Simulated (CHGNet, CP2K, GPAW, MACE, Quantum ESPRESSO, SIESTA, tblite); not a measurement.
## Finding the fault: CP2K, generalised stacking fault on (110) of BePd (80 atoms)

Program: CP2K 2026.2, a calculation on a cell of 40 Be and 40 Pd, 11.1 Å³ an atom.

Contents of input.inp:

```
&GLOBAL
  PROJECT cell
  RUN_TYPE ENERGY_FORCE
  PRINT_LEVEL LOW
&END GLOBAL
&FORCE_EVAL
  METHOD QS
  STRESS_TENSOR ANALYTICAL
  &DFT
    BASIS_SET_FILE_NAME BASIS_MOLOPT
    POTENTIAL_FILE_NAME GTH_POTENTIALS
    &MGRID
      CUTOFF 600
      REL_CUTOFF 50
      NGRIDS 5
    &END MGRID
    &QS
      EPS_DEFAULT 1.0E-05
    &END QS
    &SCF
      SCF_GUESS ATOMIC
      EPS_SCF 1.0E-06
      MAX_SCF 25
      ADDED_MOS 64
      &DIAGONALIZATION
        ALGORITHM STANDARD
      &END DIAGONALIZATION
      &SMEAR ON
        METHOD FERMI_DIRAC
        ELECTRONIC_TEMPERATURE [K] 580
      &END SMEAR
      &MIXING
        METHOD BROYDEN_MIXING
        ALPHA 0.15
        NBROYDEN 8
      &END MIXING
      &PRINT
        &RESTART OFF
        &END RESTART
      &END PRINT
    &END SCF
    &XC
      &XC_FUNCTIONAL PBE
      &END XC_FUNCTIONAL
    &END XC
    &PRINT
      &MULLIKEN ON
      &END MULLIKEN
      &HIRSHFELD ON
        SHAPE_FUNCTION DENSITY
      &END HIRSHFELD
      &MO ON
        EIGENVALUES T
        OCCUPATION_NUMBERS T
        MO_INDEX_RANGE 429 452
        &EACH
          QS_SCF 0
        &END EACH
        ADD_LAST NUMERIC
      &END MO
    &END PRINT
  &END DFT
  &SUBSYS
    &CELL
      A 5.62600 0.00000 0.00000
      B 0.00000 7.95637 0.00000
      C 1.40650 0.00000 19.89091
    &END CELL
    &COORD
      Be 5.66530 0.00867 19.86585
      Pd 1.40179 7.93950 1.94076
      Be 1.41192 7.95120 0.03759
      Pd 4.19400 7.92606 1.98491
      Be 5.63406 3.99736 19.86804
      Pd 1.37099 4.01407 1.96343
      Be 1.40289 3.98391 0.01014
      Pd 4.21680 3.98017 1.97716
      Be 5.61307 1.98647 1.98133
      Pd 1.44055 1.95353 3.95929
[... 66 atom lines left out ...]
      Be 5.62826 6.00674 17.89963
      Pd 1.41419 5.97913 19.85570
      Be 2.83650 6.02440 17.87696
      Pd 4.20365 5.95526 19.88156
    &END COORD
    &KIND Be
      BASIS_SET DZVP-MOLOPT-SR-GTH-q4
      POTENTIAL GTH-PBE-q4
    &END KIND
    &KIND Pd
      BASIS_SET DZVP-MOLOPT-SR-GTH-q18
      POTENTIAL GTH-PBE-q18
    &END KIND
  &END SUBSYS
  &PRINT
    &FORCES ON
    &END FORCES
    &STRESS_TENSOR ON
    &END STRESS_TENSOR
  &END PRINT
&END FORCE_EVAL
```

Run with:

```console
> OMP_NUM_THREADS=1 mpirun -np 4 cp2k.psmp -i input.inp > output.txt
```

What it wrote:

```text
CP2K| version string:                                       CP2K version 2026.2
 CP2K| Input file name                                                 input.inp
 GLOBAL| Basis set file name                                        BASIS_MOLOPT
 GLOBAL| Potential file name                                      GTH_POTENTIALS
 GLOBAL| Run type                                                   ENERGY_FORCE
 GLOBAL| Total number of message passing processes                             4
 GLOBAL| Number of threads for this process                                    1
 TOTAL NUMBERS AND MAXIMUM NUMBERS
  Total number of            - Atomic kinds:                                   2
                             - Atoms:                                         80
                             - Shell sets:                                    80
                             - Shells:                                       440
                             - Primitive Cartesian functions:                480
                             - Cartesian basis functions:                   1440
                             - Spherical basis functions:                   1240
  Maximum angular momentum of- Orbital basis functions:                        3
                             - Local part of the GTH pseudopotential:          6
                             - Non-local part of the GTH pseudopotential:      4
 SCF PARAMETERS         Density guess:                                    ATOMIC
                        max_scf:                                              25
                        eps_scf:                                        1.00E-06
                        added MOs                                        64    0
                        Mixing method:                            BROYDEN_MIXING
                                                charge density mixing in g-space
                        Smear method:                                FERMI_DIRAC
                        Electronic temperature [K]:                        580.0
                        Electronic temperature [a.u.]:                  1.84E-03
                        Accuracy threshold:                             1.00E-10
 *   ___                                                                       *
 *  /   \                                                                      *
 * [ABORT]                                                                     *
 *  \___/    Cholesky decompose failed: the matrix is not positive definite or *
 *    |                              ill-conditioned.                          *
 *  O/|                                                                        *
 * /| |                                                                        *
```

Wall time 1.7 s (4 MPI ranks of Arm Neoverse V1, shared host); peak memory 1.3 GiB.

Banners, paths, timers and routine set-up lines are dropped from the logs unmarked, and long logs keep their key lines alone; longer cuts are marked.

Q: Name the fault.

Integrals screened far too loosely: EPS_DEFAULT 1e-05.

The run ended with an error.

[Also dropped from logs without a mark: logging warnings of Python, and SIESTA's first energy breakdown and zero terms.]

[Logs are printed without paths, hosts, clocks, repeated set-up lines and the standing remarks that a program may print on its own settings, such as how far it seeks lower states.]

[Hosts, paths, dates, database ids (printed as entryN), source tags and the programs' standing remarks are cut or masked in the printed files.]

[This study's Quantum ESPRESSO runs used version 7.5.]
